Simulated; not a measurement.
# Charge state 0 of Br_O in ZnO (P6_3mc), part 2 of 2

Wanted: the geometry of Br_O at charge 0 in ZnO (P6_3mc), and the states that it brings. We take a cell of 72 host atoms with 1 O taken out and 1 Br put in.

Plane-wave PAW DFT, r2SCAN; relaxation and single points of a defect supercell.

So far: The starting structure; Relaxing the atoms, r2SCAN.

### Step 3. Single point on the relaxed structure

Level of this step: plane-wave PAW DFT, r2SCAN; single point of a neutral defect supercell on the structure relaxed with r2SCAN; PAW set soft_1.

Defect states can disperse in a cell of this size, so the energy is taken again at a 2×2×2 shifted mesh, on the relaxed structure. This run also reports how far each state near the gap is spread, and the spin density at the nuclei.

The sampling is now a 2×2×2 shifted mesh.

Contents of q0_M1.point/input.yaml:

```yaml
crystal:
  checkpoint: "../q0_M1.relax.run"
  host: checkpoint
basis:
  ecutwfc: 500
  xc_grid: 2
hamiltonian:
  xc: r2scan
  pseudopotentials: { kind: paw, paw: { folder: soft_1 } }
kpoints:
  mp_grid: { grid: [2, 2, 2], shift: [0.5, 0.5, 0.5] }
magnetization:
  spin_polarized: true
  initial_magnetization: 1
  spin_locking: { lock_magnetization: hard }
scf:
  occupations: { method: fermi_dirac, width: 0.01 }
  max_iter: 100
output:
  forces: true
  eigenvalues: true
  charged_corrections:
    epsilon: [5.3, 5.3, 5.34]
    static_epsilon: [10.07, 10.07, 10.93]
    defect_position: [0.555556, 0.444444, 0.439946]
  eigenstates: { localisation: true }
  populations: true
  efg: {}
checkpoint:
  read: "../q0_M1.relax.run"
  write: "../q0_M1.point.run"
  compress: false
  write_wavefunctions: false
  write_every: 100000
```

Run with:

```bash
> dft run input.yaml --threads 4 --pin off --max-ram 15073MiB --backend cpu --events-out ev --progress --plain --runs-dir out
```

Numbers of over 12 decimals in the logs are rounded to 6 here.

The program printed:

```text
[...]
crystal.checkpoint: the structure is that of <dir>, a `relax` run, at its step 6: its result, under r2scan at a charge of 0 e; 72 atoms read, 0 with a starting moment; crystal.structure_sha256 for this input is
[...]
Crystal: 72 atoms, lattice volume = 850.248 Å³
Basis set: ecut = 500 eV, 21561 PW (Γ), exchange–correlation on 144×144×160 points (8 copies of the dense FFT grid, shifted against one another)
Bands: 397, of which v1, the nominal top of the filled ones, is band 325 counted from 1 (324 counted from 0)
Symmetry: 1 space group operations
[...]
k-points: 4 of 8 (time reversal used)
[...]
Stability of the state it starts from, as read at its close in the collinear treatment: not read, because the mixer in use, unlike msr1, does not test its closes by its own steps (another_mixer); its run was given moments
Starting moments: Σ|m| = 1 μB on 72 of 72 sites; this step starts from the density that it was given
[...]
SCF iter   9: F=-142440.788567 eV  HF=-142440.788567 eV  |F-HF|=2.18e-9  |Δ(HF+E_count)|=   1.43e-8  Δρ=1.51e-6 (↑1.51e-6 ↓1.48e-6)  dr2=4.84e-8  dr2_τ=6.34e-10  dr2_m=5.13e-10  M=1.000 μB ∫|m|=1.026 μB  ethr=1.54e-11  ⟨swp⟩=3.2  Hψ=7429  notcnv=0
SCF 1 converged in 9 iterations: F = -142440.788567 eV  dr2 = 4.84e-8
[...]
this state was not tested for a lower state beside it, because the mixer in use, unlike msr1, does not test its closes by its own steps (another_mixer; see scf.mixing.algorithm and scf.lower_state_search)
SCF converged after 9 iterations
Magnetization: 1.0000 μB (325.0000 up, 324.0000 down)
Absolute magnetization: 1.0405 μB (∫|ρ↑−ρ↓|, with the PAW one-centre terms)
[...]
Per-site moments (μB) at R_I (Å): [(0.00198757, 0.809763), (0.00190552, 0.809812), (0.00949468, 0.792606), [... 69 left out ...]
Free energy (F): -142440.788567 eV
[...]
Internal energy: -142440.788567 eV  (E = F + TS)
E sigma→0 (E₀):  -142440.788567 eV
Fermi energy:    9.467163 (↑ 10.124077, ↓ 8.141188) eV
[...]
--- Forces (eV/Å), atoms counted from 1 ---
  atom   1  Zn    -0.01429992     0.00601440     0.00523146
  atom   2  Zn     0.00553126    -0.00787491     0.00980562
  atom   3  O      0.00026062     0.00337155     0.00154618
  [... 7 atoms left out ...]
  atom  11  O      0.00763150     0.01759084     0.00390139
  [... 15 atoms left out ...]
  atom  27  O     -0.02151320    -0.00440581    -0.00032105
  [... 2 atoms left out ...]
  atom  30  Zn     0.01523921    -0.00410017     0.00783516
  [... 2 atoms left out ...]
  atom  33  Zn    -0.00084238     0.00518818    -0.00325024
  [... 1 atom left out ...]
  atom  35  Br    -0.01120093     0.00532968    -0.02228519
  [... 1 atom left out ...]
  atom  37  Zn    -0.00285585     0.00359210     0.00443112
  atom  38  Zn     0.00939960    -0.00453408     0.00066791
  [... 4 atoms left out ...]
  atom  43  O     -0.01468678    -0.01098713    -0.00020955
  [... 18 atoms left out ...]
  atom  62  Zn     0.00993750    -0.01096937     0.00274649
  [... 10 atoms left out ...]
  max |Σ_I F_I| component: 1.59e-2 eV/Å
--- PAW observables at the nuclei: V_zz in 10²¹ V/m², potentials from the cell's mean, atoms counted from 1 ---
  [... 4 lines on atoms farther from the defect left out ...]
  atom   3  O  V_zz =    +2.403385   η = 0.7586   by run symmetry: allowed
            electrostatic potential = -624.153361 V   contact ρ = 2155.559723 e/Å³   contact ρ_s (e/Å³): all electrons +0.448375, valence +0.442541
  [... 14 lines on atoms farther from the defect left out ...]
  atom  11  O  V_zz =    +2.341385   η = 0.7378   by run symmetry: allowed
[...]
atom  27  O  V_zz =    +2.352991   η = 0.7408   by run symmetry: allowed
[...]
atom  30  Zn V_zz =   +11.068267   η = 0.0165   by run symmetry: allowed
[...]
atom  33  Zn V_zz =   +11.589964   η = 0.0082   by run symmetry: allowed
[...]
atom  35  Br V_zz =    +1.109043   η = 0.2708   by run symmetry: allowed
[...]
atom  37  Zn V_zz =    +1.456916   η = 0.0626   by run symmetry: allowed
[...]
atom  38  Zn V_zz =   +11.154031   η = 0.0168   by run symmetry: allowed
[...]
atom  43  O  V_zz =    +2.347602   η = 0.7324   by run symmetry: allowed
[...]
atom  62  Zn V_zz =   +11.085980   η = 0.0134   by run symmetry: allowed
[...]
--- Band table (eV; the first three rows and the last of 8) ---
[...]
[... further k-points left out ...]
--- Löwdin populations: 72 sites ---
  site symbol       q [e]    m [muB]
     0     Zn     10.5256     0.0145
     1     Zn     10.5279     0.0147
     2      O      7.3176     0.0106
  [... 7 atoms left out ...]
    10      O      7.3179     0.0112
  [... 15 atoms left out ...]
    26      O      7.3180     0.0112
  [... 2 atoms left out ...]
    29     Zn     10.5666     0.0170
  [... 2 atoms left out ...]
    32     Zn     10.5559     0.0121
  [... 1 atom left out ...]
    34     Br      7.5769     0.0084
  [... 1 atom left out ...]
    36     Zn     10.5347     0.0200
    37     Zn     10.5673     0.0176
  [... 4 atoms left out ...]
    42      O      7.3179     0.0112
  [... 18 atoms left out ...]
    61     Zn     10.5667     0.0171
  [... 10 atoms left out ...]
  spilling = 0.009210 (of n_electrons = 649.000000)
```

Wall time 6.9 min (4 threads of Arm Neoverse V1, shared host); peak memory 8.3 GiB; 27 min of CPU time.

Reading the cycles: dr2 is the Hartree energy of the density residual (eV), the measure of convergence; HF is the Harris–Foulkes estimate of the energy, which meets the free energy F at convergence.

Under r2SCAN at a 2×2×2 shifted mesh the largest force component on this structure is 0.02 eV/Å.

From eigenstates.tsv, first k-point; energies on the run's zero. The participation number counts the atoms that a state is spread over, of 72; bands count from 0.

```
spin  band  energy (eV)  occupation  participation  largest share on  share
down   318        6.686        1.00           56.4               O12   0.03
down   319        6.734        1.00           52.4               O12   0.04
down   320        6.743        1.00           54.9               O31   0.04
down   321        6.753        1.00           56.5               O47   0.04
down   322        6.889        1.00           57.9               O20   0.03
down   323        6.963        1.00           56.5               O23   0.03
down   324        9.786        0.00           70.5               O24   0.02
down   325       10.617        0.00           58.7              Zn29   0.03
down   326       10.704        0.00           58.7              Zn37   0.03
down   327       10.969        0.00           68.0              Zn18   0.02
down   328       11.550        0.00           57.7               O52   0.03
  up   319        6.716        1.00           52.3               O44   0.04
  up   320        6.725        1.00           55.3               O31   0.04
  up   321        6.736        1.00           56.5               O47   0.04
  up   322        6.872        1.00           58.0               O20   0.03
  up   323        6.947        1.00           56.5               O23   0.03
  up   324        9.741        1.00           70.3               O19   0.02
  up   325       10.570        0.00           58.5               O19   0.03
  up   326       10.661        0.00           58.7               O40   0.03
  up   327       10.927        0.00           67.9              Zn18   0.02
  up   328       11.508        0.00           57.6               O52   0.03
  up   329       11.591        0.00           57.2              Zn38   0.03
```

Löwdin populations of the atoms near the centre, and their excess over far atoms of the same element, which can also hold differences between inequivalent host sites (the log counts sites from 0):

```
atom  distance from the centre (Å)  electrons  excess
Br35                          0.07      7.577       -
Zn30                          2.41     10.567   0.033
Zn38                          2.41     10.567   0.034
Zn62                          2.42     10.567   0.033
Zn33                          2.57     10.556   0.022
Zn37                          3.26     10.535   0.001
  O3                          3.27      7.318  -0.003
 O11                          3.27      7.318  -0.003
```

The atoms' spheres hold 0.44 of the 1 μB, none over 0.02 μB.

Isotropic hyperfine couplings from the contact spin densities (Fermi contact term with core polarisation, no dipolar part), the largest:

```
atom  isotope  distance from the centre (Å)  contact spin density (e/Å³)  A (MHz)
Br35     79Br                          0.07                        0.944    157.2
 O19      17O                          5.60                        0.576    -51.8
 O24      17O                          5.58                        0.562    -50.5
 O16      17O                          5.58                        0.552    -49.6
 O48      17O                          5.58                        0.551    -49.5
 O40      17O                          3.31                        0.519    -46.6
 O64      17O                          3.31                        0.505    -45.3
 O32      17O                          3.31                        0.504    -45.2
 O39      17O                          5.16                        0.489    -43.9
  O8      17O                          4.55                        0.480    -43.1
```

### Step 4. Results

```yaml
charge: 0
total_moment: 1.00 μB, locked in the input
energy_gained_in_the_first_finished_relaxation_of_this_state_as_set_up: 6.53 eV, from the randomly displaced start
largest_displacement_from_the_ideal_sites: 0.59 Å
neighbours_of_br35: Zn 2.44, Zn 2.44, Zn 2.44, Zn 2.50, O 3.26, O 3.26, O 3.26, O 3.27, O 3.27, O 3.27, O 3.27, O 3.27, O 3.27 Å
move_of_br35_off_its_site: 0.07 Å
states_at_the_filling_edge: highest filled above lowest empty
```

**Reading.** At charge 0 the cell relaxes by 6.53 eV from its start (a figure that depends in part on that start) in its first finished relaxation; after the last one (r2SCAN) atoms stand up to 0.59 Å from the ideal sites. The energy fell by 6.531 eV from the randomly displaced start; against the sites as typed, Zn33 ends farthest off, by 0.59 Å, once the mean shift is taken out. Under r2SCAN at a 2×2×2 shifted mesh, the highest filled level lies above the lowest empty one, over k-points or spin channels, under a smearing of 0.01 eV. Under r2SCAN the spin or a carrier reads as spread out; as far as it is, those hyperfine couplings shrink as the cell grows and aren't those of a centre alone. What this leaves open: r2SCAN makes the gap too small and tends to spread out bound carriers.

[Logs are printed without paths, hosts, clocks, repeated set-up lines and the standing remarks that a program may print on its own settings, such as how far it seeks lower states.]

[Hosts, paths, dates, database ids (printed as entryN), source tags and the programs' standing remarks are cut or masked in the printed files.]

[A defect's name tells the site on which it was built; relaxed atoms can leave that site.]

[For some hosts the program warned that the k-mesh of the response run may be too coarse for force constants and the static dielectric constant; such warnings are not shown here.]
